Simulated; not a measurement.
The system is Ba2CuP2O8, space group C2/m.

It takes space group C2/m (No. 12, monoclinic). The conventional cell has a = 12.235 Å, b = 5.143 Å, c = 6.916 Å, α = 90.00°, β = 105.70°, γ = 90.00°. Nearest to Ba lie 9 O at 2.64 to 3.01 Å. Cu has 4 O at 1.94 Å nearest. P has 4 O at 1.51 to 1.56 Å nearest. Nearest to O lie 1 P at 1.56 Å and 1 Cu at 1.94 Å and 2 Ba at 2.88 to 2.93 Å. Nearest to O lie 1 P at 1.54 Å and 3 Ba at 2.78 to 3.01 Å. O has 1 P at 1.51 Å and 2 Ba at 2.64 to 2.74 Å nearest. Farther neighbours and most contacts between anions are not listed.

```xyz
13
Lattice="6.1174 -2.5717 0.0000 6.1174 2.5717 0.0000 -1.8717 0.0000 6.6579" Properties=species:S:1:pos:R:3 pbc="T T T"
Ba    8.6420    0.0000    5.2254
Ba    1.7211    0.0000    1.4325
Cu    5.1816    0.0000    3.3289
P    10.0520    0.0000    1.9881
P     0.3112    0.0000    4.6698
O     6.5462   -1.3186    3.7493
O     3.8169   -1.3186    2.9086
O     3.8169    1.3186    2.9086
O     6.5462    1.3186    3.7493
O     8.8252    0.0000    1.0617
O    -0.9670    0.0000    5.4790
O    11.3301    0.0000    1.1789
O     1.5379    0.0000    5.5962
```

Level of theory: PBE with U = 6 eV on Cu d; plane-wave spin-polarised DFT, collinear, default PAW files, self-consistent single point. Settings: cutoff 420 eV, 6×6×4 k-mesh, Fermi-Dirac occupations, smearing width 0.02 eV, initial order ferro +, supercell matrix ([1, 0, 0], [0, 1, 0], [0, 0, 1]), start orbitals atoms, starting moments on Cu, summing to 1 μB. The run is spin-polarised. Functional: PBE with U = 6 eV on Cu d. The cell is a computed entry of a database, at its computed volume; whether it is the phase that this substance takes at low temperature was not checked, so the results belong to this structure alone.

**Question.** Give the site moment at this level of theory.

The site moments add up to 0.93 μB, near the cell's 1.00 μB; the rest lies between the atoms. Symmetry leaves 6 kinds of site among the 13 atoms, and equivalent atoms carry values of equal size. Of the site moment by atom, the largest in size is 0.674 μB, on Cu3.

Site moment by atom:

| atom | site moment (μB) |
| --- | --- |
| Ba1 | 0.000 |
| Ba2 | 0.000 |
| Cu3 | 0.674 |
| P4 | 0.002 |
| P5 | 0.002 |
| O6 | 0.055 |
| O7 | 0.055 |
| O8 | 0.055 |
| O9 | 0.055 |
| O10 | 0.014 |
| O11 | 0.001 |
| O12 | 0.001 |
| O13 | 0.014 |

Measured cost: 62 s on 4 threads of Arm Neoverse V1, shared host (SCF, PBE+U, spin-polarised, Ba2CuP2O8, 13 atoms, k-mesh 6×6×4, cutoff 420 eV).

[Logs and program files are shortened in this print: banners, set-up blocks, solver, clock and traceback lines can be left out without a mark of their own.]

[Logs are printed without paths, hosts, clocks, repeated set-up lines and the standing remarks that a program may print on its own settings, such as how far it seeks lower states.]

[Hosts, paths, dates, database ids (printed as entryN), source tags and the programs' standing remarks are cut or masked in the printed files.]

[Where a cell is said to come from a database of computed structures, the database is the Materials Project.]
